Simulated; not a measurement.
# ZnO (P6_3mc): Ge_O, q = 0, part 2 of 2

Aim: the structure, spin and electronic states of Ge_O in ZnO (P6_3mc) with charge 0. The model is a cell of 72 host atoms with 1 O taken out and 1 Ge put in.

Plane-wave PAW DFT, r2SCAN; relaxation and single points of a defect supercell.

So far: Starting point; Geometry, r2SCAN.

### 2. Geometry, r2SCAN (continued)

Level of this step: plane-wave PAW DFT, r2SCAN; relaxation of all atoms of a defect supercell; PAW set soft_1.

Step by step:

| step | energy less that of the first step (eV) | largest force component (eV/Å) |
| --- | --- | --- |
| 1 | 0.0000 | 7.3558 |
| 2 | -3.7986 | 2.5232 |
| 3 | -4.9677 | 0.8791 |
| 4 | -5.2442 | 0.2631 |
| 5 | -5.2124 | 0.4318 |
| 6 | -5.2719 | 0.0566 |
| 7 | -5.2731 | 0.0267 |
| 8 | -5.2733 | 0.0459 |
| 9 | -5.2741 | 0.0136 |
| 10 | -5.2741 | 0.0137 |

Relaxation step 5 was tried and not accepted.

The atoms that moved most (Å, from the sites as typed, ahead of the random displacement, the mean shift of all atoms taken out):

| atom | dx | dy | dz | length |
| --- | --- | --- | --- | --- |
| Zn33 | -0.033 | -0.101 | -0.475 | 0.487 |
| Zn38 | -0.242 | 0.193 | 0.188 | 0.362 |
| Zn30 | -0.021 | -0.333 | 0.092 | 0.346 |
| Zn62 | 0.139 | 0.167 | 0.199 | 0.295 |
| O28 | 0.001 | -0.153 | -0.206 | 0.257 |
| O64 | 0.085 | 0.053 | 0.180 | 0.206 |
| Zn26 | -0.001 | -0.060 | -0.183 | 0.193 |
| O36 | -0.049 | 0.022 | -0.147 | 0.157 |

The largest force component ends at 0.0137 eV/Å, within the tolerance of 0.02 eV/Å. The energy fell by 5.27 eV, counted from the randomly displaced start.

Neighbours of Ge35 at the end:

| atom | distance (Å) |
| --- | --- |
| Zn62 | 2.303 |
| Zn33 | 2.335 |
| Zn30 | 2.342 |
| Zn38 | 2.357 |
| O60 | 3.231 |
| O36 | 3.253 |
| O11 | 3.253 |
| Zn37 | 3.262 |
| O59 | 3.267 |
| O27 | 3.296 |
| O43 | 3.305 |
| O3 | 3.314 |

### 3. Levels and charges at this geometry

Defect states can disperse in a cell of this size, so the energy is taken again at a 2×2×2 shifted mesh, on the relaxed structure. This run also reports how far each state near the gap is spread, and the spin density at the nuclei.

The sampling is now a 2×2×2 shifted mesh.

q0_M2.point/input.yaml

```yaml
crystal:
  checkpoint: "../q0_M2.relax.run"
  host: checkpoint
basis:
  ecutwfc: 500
  xc_grid: 2
hamiltonian:
  xc: r2scan
  pseudopotentials: { kind: paw, paw: { folder: soft_1 } }
kpoints:
  mp_grid: { grid: [2, 2, 2], shift: [0.5, 0.5, 0.5] }
magnetization:
  spin_polarized: true
  initial_magnetization: 2
  spin_locking: { lock_magnetization: hard }
scf:
  occupations: { method: fermi_dirac, width: 0.01 }
  max_iter: 100
output:
  forces: true
  eigenvalues: true
  charged_corrections:
    epsilon: [5.3, 5.3, 5.34]
    static_epsilon: [10.07, 10.07, 10.93]
    defect_position: [0.555556, 0.444444, 0.439946]
  eigenstates: { localisation: true }
  populations: true
  efg: {}
  band_densities: [{ bands: [v1, v1] }, { bands: [c1, c1] }]
  write_density: true
  write_potential: true
  volumetric_format: npy
checkpoint:
  read: "../q0_M2.relax.run"
  write: "../q0_M2.point.run"
  compress: false
  write_wavefunctions: false
  write_every: 100000
```

The run is started by

```bash
$ dft run input.yaml --threads 4 --pin off --max-ram 15073MiB --backend cpu --events-out ev --progress --plain --runs-dir out
```

Numbers of over 12 decimals in the logs are rounded to 6 here.

Output:

```text
[...]
crystal.checkpoint: the structure is that of <dir>, a `relax` run, at its step 10: its result, under r2scan at a charge of 0 e; 72 atoms read, 0 with a starting moment; crystal.structure_sha256 for this input is
[...]
Crystal: 72 atoms, lattice volume = 850.248 Å³
Basis set: ecut = 500 eV, 21561 PW (Γ), exchange–correlation on 144×144×160 points (8 copies of the dense FFT grid, shifted against one another)
Bands: 401, of which v1, the nominal top of the filled ones, is band 328 counted from 1 (327 counted from 0)
Symmetry: 1 space group operations
[...]
k-points: 4 of 8 (time reversal used)
[...]
Stability of the state it starts from, as read at its close in the collinear treatment: not read, because the mixer in use, unlike msr1, does not test its closes by its own steps (another_mixer); its run was given moments
Starting moments: Σ|m| = 2 μB on 72 of 72 sites; this step starts from the density that it was given
[...]
SCF iter  13: F=-143947.017349 eV  HF=-143947.017349 eV  |F-HF|=1.34e-9  |Δ(HF+E_count)|=   1.28e-9  Δρ=7.35e-7 (↑6.95e-7 ↓7.35e-7)  dr2=1.35e-8  dr2_τ=6.46e-11  dr2_m=2.68e-10  M=2.000 μB ∫|m|=2.139 μB  ethr=8.00e-12  ⟨swp⟩=8.0  Hψ=18662  notcnv=0
SCF 1 converged in 13 iterations: F = -143947.017349 eV  dr2 = 1.35e-8
[...]
this state was not tested for a lower state beside it, because the mixer in use, unlike msr1, does not test its closes by its own steps (another_mixer; see scf.mixing.algorithm and scf.lower_state_search)
SCF converged after 13 iterations
Magnetization: 2.0000 μB (329.0000 up, 327.0000 down)
Absolute magnetization: 2.1486 μB (∫|ρ↑−ρ↓|, with the PAW one-centre terms)
[...]
Per-site moments (μB) at R_I (Å): [(-2.0023614356420084e-5, 0.810401), (0.00018886, 0.809967), (0.048932, 0.797857), [... 69 left out ...]
Free energy (F): -143947.017349 eV
[...]
Internal energy: -143947.017349 eV  (E = F + TS)
E sigma→0 (E₀):  -143947.017349 eV
Fermi energy:    8.731485 (↑ 8.827549, ↓ 8.731485) eV
[...]
--- Forces (eV/Å), atoms counted from 1 ---
  atom   1  Zn     0.00679290     0.01299940    -0.10128567
  atom   2  Zn     0.01489613     0.00360779    -0.00666895
  [... 8 atoms left out ...]
  atom  11  O      0.00767635    -0.01644460    -0.01309665
  [... 15 atoms left out ...]
  atom  27  O     -0.05361889     0.03016077    -0.00703975
  [... 2 atoms left out ...]
  atom  30  Zn     0.04485711    -0.05275785     0.12685641
  [... 1 atom left out ...]
  atom  32  O     -0.00417644    -0.04135294    -0.02445948
  atom  33  Zn     0.00683589     0.03200148     0.17237119
  [... 1 atom left out ...]
  atom  35  Ge    -0.05230963     0.00871298    -0.17744576
  [... 1 atom left out ...]
  atom  37  Zn    -0.03446441    -0.00227900    -0.02269894
  atom  38  Zn     0.03234970    -0.04443843     0.05744578
  [... 20 atoms left out ...]
  atom  59  O     -0.05541863     0.01920138     0.00262822
  [... 2 atoms left out ...]
  atom  62  Zn     0.11605039    -0.02293254     0.11651023
  [... 10 atoms left out ...]
  max |Σ_I F_I| component: 1.17e-2 eV/Å
--- PAW observables at the nuclei: V_zz in 10²¹ V/m², potentials from the cell's mean, atoms counted from 1 ---
  [... 20 lines on atoms farther from the defect left out ...]
  atom  11  O  V_zz =    +1.522999   η = 0.0294   by run symmetry: allowed
            electrostatic potential = -624.064910 V   contact ρ = 2155.732963 e/Å³   contact ρ_s (e/Å³): all electrons +0.565085, valence +0.662002
  [... 30 lines on atoms farther from the defect left out ...]
  atom  27  O  V_zz =    +1.711270   η = 0.4826   by run symmetry: allowed
[...]
atom  30  Zn V_zz =    +7.819854   η = 0.2089   by run symmetry: allowed
[...]
atom  32  O  V_zz =    +0.999511   η = 0.7854   by run symmetry: allowed
[...]
atom  33  Zn V_zz =    +4.539166   η = 0.5802   by run symmetry: allowed
[...]
atom  35  Ge V_zz =   -23.134528   η = 0.0546   by run symmetry: allowed
[...]
atom  37  Zn V_zz =    +2.334283   η = 0.4736   by run symmetry: allowed
[...]
atom  38  Zn V_zz =    +7.632421   η = 0.1729   by run symmetry: allowed
[...]
atom  59  O  V_zz =    +1.262507   η = 0.2772   by run symmetry: allowed
[...]
atom  62  Zn V_zz =    -2.789789   η = 0.9727   by run symmetry: allowed
[...]
--- Band table (eV; the first three rows and the last of 8) ---
[...]
[... further k-points left out ...]
--- Löwdin populations: 72 sites ---
  site symbol       q [e]    m [muB]
     0     Zn     10.5161    -0.0013
     1     Zn     10.5170    -0.0002
  [... 8 atoms left out ...]
    10      O      7.2936     0.0626
  [... 15 atoms left out ...]
    26      O      7.2977     0.0534
  [... 2 atoms left out ...]
    29     Zn     10.5499     0.0336
  [... 1 atom left out ...]
    31      O      7.2978     0.0506
    32     Zn     10.5532     0.0072
  [... 1 atom left out ...]
    34     Ge     15.3294     1.3397
  [... 1 atom left out ...]
    36     Zn     10.5192    -0.0015
    37     Zn     10.5522     0.0302
  [... 20 atoms left out ...]
    58      O      7.2988     0.0528
  [... 2 atoms left out ...]
    61     Zn     10.5730     0.0171
  [... 10 atoms left out ...]
  spilling = 0.009102 (of n_electrons = 656.000000)
--- Band densities, each state counted as filled ---
  window                                       electrons  max residual (eV)  cut levels
  bands: [v1, v1]                    1.000000 + 1.000000             3.9e-4           0
  bands: [c1, c1]                    1.000000 + 1.000000             4.0e-4           0
```

Run time: 8.9 min. Hardware: 4 threads of Arm Neoverse V2, shared host; peak memory 8.4 GiB.

Under r2SCAN at a 2×2×2 shifted mesh the largest force component on this structure is 0.18 eV/Å, so it isn't at rest in these settings.

States next to the filling edge at the first k-point, on the run's own zero (eigenstates.tsv). The participation number counts the atoms that a state is spread over, of 72; bands count from 0.

| spin | band | energy (eV) | occupation | participation | largest share on | share |
| --- | --- | --- | --- | --- | --- | --- |
| down | 321 | 6.691 | 1.00 | 54.5 | O12 | 0.04 |
| down | 322 | 6.708 | 1.00 | 54.7 | O36 | 0.04 |
| down | 323 | 6.718 | 1.00 | 51.9 | O44 | 0.04 |
| down | 324 | 6.836 | 1.00 | 56.4 | O20 | 0.03 |
| down | 325 | 6.913 | 1.00 | 52.8 | O52 | 0.03 |
| down | 326 | 8.419 | 1.00 | 7.6 | Ge35 | 0.31 |
| down | 327 | 9.028 | 0.00 | 7.4 | Ge35 | 0.32 |
| down | 328 | 9.174 | 0.00 | 6.8 | Ge35 | 0.33 |
| down | 329 | 9.984 | 0.00 | 65.8 | Ge35 | 0.04 |
| down | 330 | 10.799 | 0.00 | 57.3 | Ge35 | 0.04 |
| down | 331 | 10.907 | 0.00 | 55.6 | Zn69 | 0.03 |
| up | 323 | 6.698 | 1.00 | 50.5 | O44 | 0.04 |
| up | 324 | 6.817 | 1.00 | 55.4 | O20 | 0.03 |
| up | 325 | 6.896 | 1.00 | 50.8 | O71 | 0.03 |
| up | 326 | 7.938 | 1.00 | 6.5 | Ge35 | 0.35 |
| up | 327 | 8.108 | 1.00 | 6.4 | Ge35 | 0.35 |
| up | 328 | 8.230 | 1.00 | 7.2 | Ge35 | 0.32 |
| up | 329 | 9.930 | 0.00 | 69.5 | Ge35 | 0.03 |
| up | 330 | 10.720 | 0.00 | 59.4 | O48 | 0.03 |
| up | 331 | 10.842 | 0.00 | 56.6 | O39 | 0.03 |
| up | 332 | 11.047 | 0.00 | 67.7 | O19 | 0.02 |
| up | 333 | 11.587 | 0.00 | 58.4 | O52 | 0.03 |

Under r2SCAN at the first k-point of a 2×2×2 shifted mesh, the highest filled state is spin down, spread over 8 of 72 atoms, and the lowest empty one, 0.61 eV above it, is spin down, spread over 7 of 72 atoms.

Valence electrons by atom (Löwdin), nearest atoms first, with the excess over far atoms of the same element, which can also hold differences between inequivalent host sites (the log counts sites from 0):

| atom | distance from the centre (Å) | electrons | excess |
| --- | --- | --- | --- |
| Ge35 | 0.12 | 15.329 | - |
| Zn62 | 2.24 | 10.573 | 0.056 |
| Zn30 | 2.31 | 10.550 | 0.032 |
| Zn38 | 2.32 | 10.552 | 0.035 |
| Zn33 | 2.45 | 10.553 | 0.036 |
| Zn37 | 3.14 | 10.519 | 0.002 |
| O59 | 3.25 | 7.299 | -0.020 |
| O11 | 3.27 | 7.294 | -0.025 |

The largest moments in the atoms' spheres: Ge35 0.35, O11 0.06, O59 0.05, O27 0.05, Zn30 0.05, O32 0.05 μB.

Isotropic hyperfine couplings from the contact spin densities (Fermi contact term with core polarisation, no dipolar part), the largest:

| atom | isotope | distance from the centre (Å) | contact spin density (e/Å³) | A (MHz) |
| --- | --- | --- | --- | --- |
| Zn30 | 67Zn | 2.31 | 2.82 | 58.6 |
| Zn38 | 67Zn | 2.32 | 2.48 | 51.5 |
| Zn62 | 67Zn | 2.24 | 1.42 | 29.4 |
| O11 | 17O | 3.27 | 0.565 | -25.4 |
| O59 | 17O | 3.25 | 0.528 | -23.7 |
| O27 | 17O | 3.30 | 0.444 | -19.9 |
| O32 | 17O | 3.28 | 0.407 | -18.3 |
| O43 | 17O | 3.30 | 0.398 | -17.9 |
| O60 | 17O | 3.31 | 0.377 | -16.9 |
| O3 | 17O | 3.33 | 0.295 | -13.3 |

Spin density in the ac plane at fractional y = 0.444, through the centre, with atoms of Zn and O and Ge within 0.45 Å of it.

Ten even steps from '_' (0.00 e/Å³) to '@' (0.13 e/Å³), each cell a mean:
```
______________________________________________________
______________________________________________________
______________________________________________________
______________________________________________________
______________________________________________________
______________________________________________________
______________________________________________________
______________________________________________________
______________________________________________________
__________________________..__________________________
____________________..::----::..........______________
____________________::==****==::::==--::______________
________..::##++____::**@@%%--::--##**--..__::**--::..
________::++@@##____::++@@**::::--@@##--..__::@@++--..
____________....____..--**++::::**%%**::______..______
______________________..::----==**++--..______________
________________________....::::--::..________________
______________________________________________________
____________________________--==..____________________
____________________________::--______________________
______________________________________________________
______________________________________________________
______________________________________________________
______________________________________________________
```
Columns run along a (9.7 Å), rows up along c (10.4 Å). Atoms in or near the plane, at fractional coordinates: Zn at (0.23, 0.25), O at (0.22, 0.44), Zn at (0.22, 0.75), O at (0.22, 0.94), Zn at (0.55, 0.20), Ge at (0.55, 0.43), Zn at (0.56, 0.74), O at (0.55, 0.94), Zn at (0.89, 0.25), O at (0.89, 0.44), Zn at (0.89, 0.76), O at (0.89, 0.94).

Valence density in the ac plane at fractional y = 0.444, through the centre, with atoms of Zn and O and Ge within 0.45 Å of it. It is the smooth field of the valence electrons, not physical close to the nuclei.

Values in e/Å³, 13 rows by 16 columns, each cell a mean:
```
 0  0  1  6  3  0  0  1  4  4  1  0  0  2  6  2
 0  0  1  2  1  0  0  0  2  2  0  0  0  1  2  1
 0  0  1  9  3  0  0  0  3  4  0  0  0  1 10  1
 0  0  1 13  4  0  0  0  9 13  1  0  0  2 14  2
 0  0  0  0  0  0  0  0  0  0  0  0  0  0  0  0
 0  0  0  0  0  0  0  0  0  0  0  0  0  0  0  0
 0  0  1  3  1  0  0  0  3  3  0  0  0  1  3  1
 0  0  1  5  2  0  0  1 13 14  1  0  0  2  5  1
 0  0  0  1  1  0  0  0  1  1  0  0  0  1  1  0
 0  0  1 17  7  0  0  0  3  3  0  0  0  5 19  1
 0  0  0  2  1  0  0  1 10 10  1  0  0  1  2  0
 0  0  0  0  0  0  0  0  0  0  0  0  0  0  0  0
 0  0  0  1  0  0  0  0  0  0  0  0  0  0  1  0
```
Columns run along a (9.7 Å), rows up along c (10.4 Å). Atoms in or near the plane, at fractional coordinates: Zn at (0.23, 0.25), O at (0.22, 0.44), Zn at (0.22, 0.75), O at (0.22, 0.94), Zn at (0.55, 0.20), Ge at (0.55, 0.43), Zn at (0.56, 0.74), O at (0.55, 0.94), Zn at (0.89, 0.25), O at (0.89, 0.44), Zn at (0.89, 0.76), O at (0.89, 0.94).

Electrostatic potential energy in the ac plane at fractional y = 0.444, through the centre, with atoms of Zn and O and Ge within 0.45 Å of it. With pseudopotentials it is smooth inside the atoms' cores, unlike the true potential.

Ten even steps from '_' (-51 eV) to '@' (12 eV), each cell a mean:
```
@@%%%%@@##----++@@@@%%%%@@##==--++@@@@%%%%@@##==::==%%
@@@@@@@@**--::++@@@@@@@@@@**--::==%%@@@@@@@@##--::==%%
@@@@@@@@@@****%%@@@@@@@@@@%%**++##@@@@@@@@@@@@##**##@@
@@@@@@@@@@%%##%%@@@@@@@@@@@@%%%%@@@@@@@@@@@@@@%%##%%@@
@@@@@@%%**::::==%%@@@@@@@@##==--++%%@@@@@@@@**--..--##
@@@@@@%%--____..**@@@@@@%%==____..**@@@@@@@@==______==
@@@@@@%%==..__--##@@@@@@%%==____..**@@@@@@@@++..__::**
@@@@@@@@%%**++##@@@@@@@@@@##==--++%%@@@@@@@@%%****##%%
@@@@@@@@@@@@@@@@@@@@@@@@@@@@@@%%@@@@@@@@@@@@@@@@@@@@@@
@@@@@@@@@@@@@@@@@@@@@@@@@@@@@@@@@@@@@@@@@@@@@@@@@@@@@@
@@@@@@@@@@@@@@@@@@@@@@@@@@@@@@@@@@@@@@@@@@@@@@@@@@@@@@
@@%%%%@@@@%%%%@@@@@@@@@@@@%%####%%@@@@@@@@@@@@%%##%%@@
@@%%%%@@##----++@@@@@@@@%%********##@@@@@@@@##==--++%%
@@@@@@@@**--::++@@@@@@@@##**********@@@@@@@@##--::==%%
@@@@@@@@@@****%%@@@@@@@@%%********##@@@@@@@@@@****##@@
@@@@@@@@@@%%%%%%@@@@@@@@@@%%####%%@@@@@@@@@@@@%%%%%%@@
@@@@@@@@**--::==##@@@@@@@@@@%%%%%%@@@@@@@@@@++::::==%%
@@@@@@%%==______++@@@@@@@@**----++%%@@@@@@%%--____..**
@@@@@@%%++..__::**@@@@@@%%--____..**@@@@@@%%==____::##
@@@@@@@@%%**++**%%@@@@@@%%==____::##@@@@@@@@%%**++##@@
@@@@@@@@@@@@@@@@@@@@@@@@@@##++==**@@@@@@@@@@@@@@@@@@@@
@@@@@@@@@@@@@@@@@@@@@@@@@@@@@@@@@@@@@@@@@@@@@@@@@@@@@@
@@@@@@@@@@@@@@@@@@@@@@@@@@@@@@@@@@@@@@@@@@@@@@@@@@@@@@
@@%%%%@@@@%%%%@@@@@@%%%%@@@@@@%%@@@@@@%%%%@@@@%%%%@@@@
```
Columns run along a (9.7 Å; values clipped at the 3rd and 97th percentile), rows up along c (10.4 Å). Atoms in or near the plane, at fractional coordinates: Zn at (0.23, 0.25), O at (0.22, 0.44), Zn at (0.22, 0.75), O at (0.22, 0.94), Zn at (0.55, 0.20), Ge at (0.55, 0.43), Zn at (0.56, 0.74), O at (0.55, 0.94), Zn at (0.89, 0.25), O at (0.89, 0.44), Zn at (0.89, 0.76), O at (0.89, 0.94).

From the caveats of place-levels on the r2SCAN run of this state at a 2×2×2 shifted mesh, each cut to its opening words:

- charge 0 (2 μB): its displacements don't fall off away from the defect: farther atoms stand 0.045 Å off the host's places
- charge 0 (2 μB): flagged: stability check not made

### 4. Summary of results

| Property | Result |
| --- | --- |
| charge | 0 |
| total moment | 2.00 μB, locked in the input |
| energy gained in the first finished relaxation of this state as set up | 5.27 eV, from the randomly displaced start |
| largest displacement from the ideal sites | 0.49 Å |
| neighbours of Ge35 | Zn 2.30, Zn 2.34, Zn 2.34, Zn 2.36, O 3.23, O 3.25, O 3.25, Zn 3.26, O 3.27, O 3.30, O 3.30 Å |
| move of Ge35 off its site | 0.12 Å |
| highest filled state at the first k-point | spin down, spread over 8 of 72 atoms |
| lowest empty state at the first k-point | 0.61 eV above it, spin down, spread over 7 of 72 atoms |

In words: At charge 0 the cell relaxes by 5.27 eV from its start (a figure that depends in part on that start) in its first finished relaxation; after the last one (r2SCAN) atoms stand up to 0.49 Å from the ideal sites; at the first k-point the highest filled state is spread over 8 of 72 atoms and the lowest empty one lies 0.61 eV above it. place-levels (r2SCAN) holds charge 0 at 2 μB (lowest) and 0 μB (0.38 eV over the lowest), and puts (0/−1) at 1.35 eV (with band filling) (no change of the lowest state) above the valence top, with a gap of 1.23 eV. The energy fell by 5.274 eV from the randomly displaced start; against the sites as typed, Zn33 ends farthest off, by 0.49 Å, once the mean shift is taken out. Limits: r2SCAN makes the gap too small and tends to spread out bound carriers; force components of up to 0.18 eV/Å remain in a run at the final settings.

[Logs are printed without paths, hosts, clocks, repeated set-up lines and the standing remarks that a program may print on its own settings, such as how far it seeks lower states.]

[Hosts, paths, dates, database ids (printed as entryN), source tags and the programs' standing remarks are cut or masked in the printed files.]

[A defect's name tells the site on which it was built; relaxed atoms can leave that site.]

[For some hosts the program warned that the k-mesh of the response run may be too coarse for force constants and the static dielectric constant; such warnings are not shown here.]
